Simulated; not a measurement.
# How many bands does the GW gap of WO3 (P4/nmm) need?, part 2 of 2

Aim: see how the G0W0 gap of WO3 (P4/nmm) on LDA moves with empty bands and screening cutoff, and what each rung costs.

G0W0 on LDA, plane waves, PAW. Known limits of the many-body steps: not at the basis limit; no spin-orbit coupling; coarse k mesh.

So far. Step 4 (993 empty bands, screening to 250 eV): Against the run with 4×4×4 mesh, 461 empty bands, screening to 150 eV, the gap moves by +0.07 eV.

The database entry behind the starting cell lists a temperature of 1200 K, so it need not match the best structure at ambient conditions.

### Step 5. Changing the k mesh: 2×2×4 mesh, 461 empty bands, screening to 150 eV

Only the mesh changes. It samples the long-range screening, which converges on its own terms. Bands and cutoff differ from the step before, so it is read against an earlier run that matches them.

The input, input.yaml:

```yaml
crystal:
  lattice:
    - [5.3031, 0.0, 0.0]
    - [0.0, 5.3031, 0.0]
    - [0.0, 0.0, 3.9348]
  atoms:
    - { symbol: W, position: [0.5, 0.0, 0.9336] }
    - { symbol: W, position: [0.0, 0.5, 0.0664] }
    - { symbol: O, position: [0.25, 0.75, 0.0] }
    - { symbol: O, position: [0.75, 0.75, 0.0] }
    - { symbol: O, position: [0.75, 0.25, 0.0] }
    - { symbol: O, position: [0.25, 0.25, 0.0] }
    - { symbol: O, position: [0.5, 0.0, 0.494] }
    - { symbol: O, position: [0.0, 0.5, 0.506] }
kpoints:
  mp_grid: { grid: [2, 2, 4] }
hamiltonian:
  xc: lda
scf:
  occupations: { method: fixed }
gw:
  n_empty_bands: 461
  ecut_chi: 150
  qp_bands: [v2, c2]
  qp_kpoints: band_edges
  screening: { model: contour_deformation }
```

The run is started by

```
dft run input.yaml --threads 3 --pin off --max-ram 64512MiB --backend cuda --events-out ev --progress --plain --runs-dir out --devices 1 --max-vram 24GiB  # rebuilt from the run's record
```

Numbers of over 12 decimals in the logs are rounded to 6 here.

The log of the run:

```text
GPUs: using 1 of 1 available (devices: 1).
[...]
GPU FFT provider: cuFFT
GPU libraries: cuBLAS 13.8.1, cuFFT 12.4.0, cuSOLVER 12.3.2
Crystal: 8 atoms, lattice volume = 110.658 Å³
Basis set: ecut = 420 eV, 2141 PW (Γ)
Bands: 40, of which v1, the nominal top of the filled ones, is band 32 counted from 1 (31 counted from 0)
Symmetry: 16 space group operations
[...]
k-points: 9 of 16
[...]
1    34      8.5559   -16.5217    -4.4581   -21.8070  0.7187     9.4195     9.3832  root
[...]
8    31      5.4637   -26.1954     4.5919   -21.4587  0.6793     5.3182     5.3190  root
     8    32      5.4637   -26.1954     4.5919   -21.4587  0.6793     5.3182     5.3190  root
     8    33      9.6874   -17.1851    -4.8942   -22.9671  0.6999    10.6223    10.5751  root
     8    34      9.6874   -17.1851    -4.8942   -22.9671  0.6999    10.6223    10.5751  root
[key lines of the parts left out:]
SCF converged after 8 iterations
Free energy (F): -23593.124944 eV
Fermi energy:    5.913065 eV
```

Run time: 7.2 s. Hardware: 1 × NVIDIA H100 80GB HBM3 (shared by 3 runs) with 3 threads of AMD EPYC 7R13 (Zen 3), shared host; peak memory 1.6 GiB.

Numbers from this step:

```yaml
bands_summed: 493
rpa_eps_infinity_on_this_mesh_eigenvalues: 4.735, 20.54, 20.54
plane_waves_in_the_screening_matrix: 479
g0w0_gap_on_the_mesh: 1.250 eV
k_of_the_valence_top: 0, 0, -0.5
k_of_the_conduction_bottom: 0, 0, 0
starting_gap_on_the_mesh: 0.3768 eV
least_direct_g0w0_gap_on_the_computed_points: 1.259 eV
```

Against the run with 4×4×4 mesh, 461 empty bands, screening to 150 eV, the gap moves by −0.25 eV, while the start moved by −0.14 eV.

### Step 6. Changing the frequency model: 4×4×4 mesh, 993 empty bands, screening to 250 eV, plasmon pole

A plasmon pole stands in for the full frequency dependence of the screening; this run shows what that costs in accuracy. Bands and cutoff differ from the step before, so it is read against an earlier run that matches them.

input.yaml, as its differences from that of step 5:

```diff
@@ -15,3 +15,3 @@
 kpoints:
-  mp_grid: { grid: [2, 2, 4] }
+  mp_grid: { grid: [4, 4, 4] }
 hamiltonian:
@@ -21,6 +21,6 @@
 gw:
-  n_empty_bands: 461
-  ecut_chi: 150
+  n_empty_bands: 993
+  ecut_chi: 250.0
   qp_bands: [v2, c2]
   qp_kpoints: band_edges
-  screening: { model: contour_deformation }
+  screening: { model: godby_needs }
```

The log of the run:

```text
GPUs: using 1 of 1 available (devices: 1).
[...]
GPU FFT provider: cuFFT
GPU libraries: cuBLAS 13.8.1, cuFFT 12.4.0, cuSOLVER 12.3.2
Crystal: 8 atoms, lattice volume = 110.658 Å³
Basis set: ecut = 420 eV, 2141 PW (Γ)
Bands: 40, of which v1, the nominal top of the filled ones, is band 32 counted from 1 (31 counted from 0)
Symmetry: 16 space group operations
[...]
k-points: 18 of 64
[...]
1    34      8.5945   -16.5338    -4.2473   -21.7934  0.7939     9.6137     9.6067  root
[...]
17    31      5.4428   -26.2231     4.4536   -21.4671  0.7487     5.1398     5.1404  root
    17    32      5.4428   -26.2231     4.4536   -21.4671  0.7487     5.1398     5.1404  root
    17    33      9.7279   -17.1731    -4.6742   -22.9577  0.7816    10.8576    10.8382  root
    17    34      9.7279   -17.1731    -4.6742   -22.9577  0.7816    10.8576    10.8382  root
[key lines of the parts left out:]
SCF converged after 8 iterations
Free energy (F): -23593.404395 eV
Fermi energy:    5.828319 eV
```

Elapsed: 1.8 min, on 1 × NVIDIA H100 80GB HBM3 (shared by 3 runs) with 3 threads; peak memory 6.8 GiB; 3.5 min of CPU time.

Numbers from this step:

* bands summed: 1025
* plasmon-pole fit frequency: 28.24 eV
* RPA ε∞ on this mesh (eigenvalues): 4.645, 9.225, 9.225
* plane waves in the screening matrix: 979
* G0W0 gap on the mesh: 1.490 eV
* k of the valence top: 0, 0, -0.5
* k of the conduction bottom: 0, 0, 0
* starting gap on the mesh: 0.5165 eV
* least direct G0W0 gap on the computed points: 1.499 eV

Against the run with 4×4×4 mesh, 993 empty bands, screening to 250 eV, the gap moves by −0.08 eV.

### Step 7. Changing the files and raising the bands: 4×4×4 mesh, 1472 empty bands, screening to 325 eV, hard PAW files

Other atomic data (hard PAW) test the pseudisation: the cutoff goes from 420 to 930 eV and the valence electrons from 64 to 92, which opens shells that were frozen. Bands and screening cutoff change too, so the step is no clean test of the files.

input.yaml, as its differences from that of step 6:

```diff
@@ -18,2 +18,3 @@
   xc: lda
+  pseudopotentials: { kind: paw, source: dft }
 scf:
@@ -21,6 +22,6 @@
 gw:
-  n_empty_bands: 993
-  ecut_chi: 250.0
+  n_empty_bands: 1472
+  ecut_chi: 325.0
   qp_bands: [v2, c2]
   qp_kpoints: band_edges
-  screening: { model: godby_needs }
+  screening: { model: contour_deformation }
```

The log of the run:

```text
GPUs: using 1 of 1 available (devices: 1).
[...]
GPU FFT provider: cuFFT
GPU libraries: cuBLAS 13.8.1, cuFFT 12.4.0, cuSOLVER 12.3.2
Crystal: 8 atoms, lattice volume = 110.658 Å³
Basis set: ecut = 930 eV, 7099 PW (Γ)
Bands: 56, of which v1, the nominal top of the filled ones, is band 46 counted from 1 (45 counted from 0)
Symmetry: 16 space group operations
[...]
k-points: 18 of 64
[...]
1    48     10.0517   -16.5160    -4.6057   -21.7763  0.7393    10.7178    10.7063  root
[...]
17    45      6.8900   -26.2561     4.1274   -21.4921  0.6939     6.2404     6.2534  root
    17    46      6.8900   -26.2561     4.1274   -21.4921  0.6939     6.2404     6.2534  root
    17    47     11.1896   -17.1394    -5.1066   -22.9288  0.7165    11.8887    11.8724  root
    17    48     11.1896   -17.1394    -5.1066   -22.9288  0.7165    11.8887    11.8724  root
[key lines of the parts left out:]
SCF converged after 10 iterations
Free energy (F): -38583.682036 eV
Fermi energy:    7.276276 eV
```

Elapsed: 4.3 min, on 1 × NVIDIA H100 80GB HBM3 (shared by 3 runs) with 3 threads; peak memory 11 GiB.

This step gave:

```
bands summed                                 : 1518
RPA ε∞ on this mesh (eigenvalues)            : 4.649, 9.224, 9.224
plane waves in the screening matrix          : 1467
G0W0 gap on the mesh                         : 1.622 eV
k of the valence top                         : 0, 0, -0.5
k of the conduction bottom                   : 0, 0, 0
starting gap on the mesh                     : 0.5201 eV
least direct G0W0 gap on the computed points : 1.630 eV
```

Against the run with 4×4×4 mesh, 993 empty bands, screening to 250 eV, the gap moves by +0.05 eV.

### Step 8. Side by side

Times are wall times on 1 × NVIDIA H100 80GB HBM3 (shared by 3 runs) with 3 threads of AMD EPYC 7R13 (Zen 3), shared host, good to a factor of about two.

```csv
mesh,files,frequency,bands summed,cutoff (eV),start (eV),G0W0 (eV),time,host memory (GiB)
4×4×4,default PAW,contour deformation,195,75,0.516,1.479,11 s,1.3
4×4×4,default PAW,contour deformation,493,150,0.516,1.499,22 s,2.1
4×4×4,default PAW,contour deformation,1025,250,0.516,1.571,86 s,4.7
2×2×4,default PAW,contour deformation,493,150,0.377,1.250,7.2 s,1.6
4×4×4,default PAW,plasmon pole,1025,250,0.516,1.490,1.8 min,6.8
4×4×4,hard PAW,contour deformation,1518,325,0.520,1.622,4.3 min,11
```

The parts of the quasiparticle energy at the two band edges (eV; QP = start + Σx + Σc − Vxc):

```
       run               edge  start      Σx     Σc     Vxc     Z    QP
 195 bands        valence top   5.83  -26.37   4.87  -21.66  0.70  5.98
 195 bands  conduction bottom   6.34  -15.50  -3.88  -20.50  0.78  7.46
 493 bands        valence top   5.83  -26.37   4.54  -21.66  0.70  5.66
 493 bands  conduction bottom   6.34  -15.50  -4.19  -20.50  0.77  7.16
1025 bands        valence top   5.83  -26.37   4.34  -21.66  0.69  5.45
1025 bands  conduction bottom   6.34  -15.50  -4.32  -20.50  0.77  7.02
```

### Step 9. What came out

| Item | Value |
| --- | --- |
| 195 bands, 75 eV | 1.479 eV |
| 493 bands, 150 eV | 1.499 eV |
| 1025 bands, 250 eV | 1.571 eV |
| estimated limit in bands and cutoff | 1.64 eV |
| mesh and start | 4×4×4, LDA |

**Reading.** A line in one over the bands through the two highest rungs gives 1.64 eV, +0.07 eV from the top rung; the pair below gives 1.51 eV, so the estimate is still climbing. The rungs stand 0.16 eV (195 bands), 0.14 eV (493 bands) and 0.07 eV (1025 bands) from it. From 195 to 1025 bands the gap moves by +0.09 eV while the time grows 7.7-fold. Σc changes by −0.53 eV at the valence top and −0.44 eV at the conduction bottom, so the levels themselves move more than the gap between them. On the 2×2×4 mesh in place of 4×4×4 the gap differs by −0.25 eV, of which −0.14 eV is already in the start. The plasmon-pole model gives −0.08 eV against contour deformation, 8 % of the correction, and saved no time in this program. With hard PAW files and 1518 bands the gap is 1.62 eV; the line for the default PAW files gives 1.59 eV at that count, a difference of +0.03 eV that holds the line's own error too. The 4×4×4 mesh is coarse for this cell (its supercell is 16 Å along the shortest edge). The RPA ε∞ on it, from the LDA start, is 4.64 and 9.22; such meshes misread the long-range screening, most where the gap is narrow. The many-body steps are scalar-relativistic: spin-orbit coupling is not in them.

[Paths, hosts, dates, memory and timing lines, banners, echoed tables and standing remarks are left out of the program output.]

[Logs are printed without paths, hosts, clocks, repeated set-up lines and the standing remarks that a program may print on its own settings, such as how far it seeks lower states.]

[Runs of the session that timed out or met a known fault of the program may be left out.]

[Cells called generated may have been cut or substituted from an entry of the Crystallography Open Database or the Materials Project.]

[Hosts, paths, dates, database ids (printed as entryN), source tags and the programs' standing remarks are cut or masked in the printed files.]
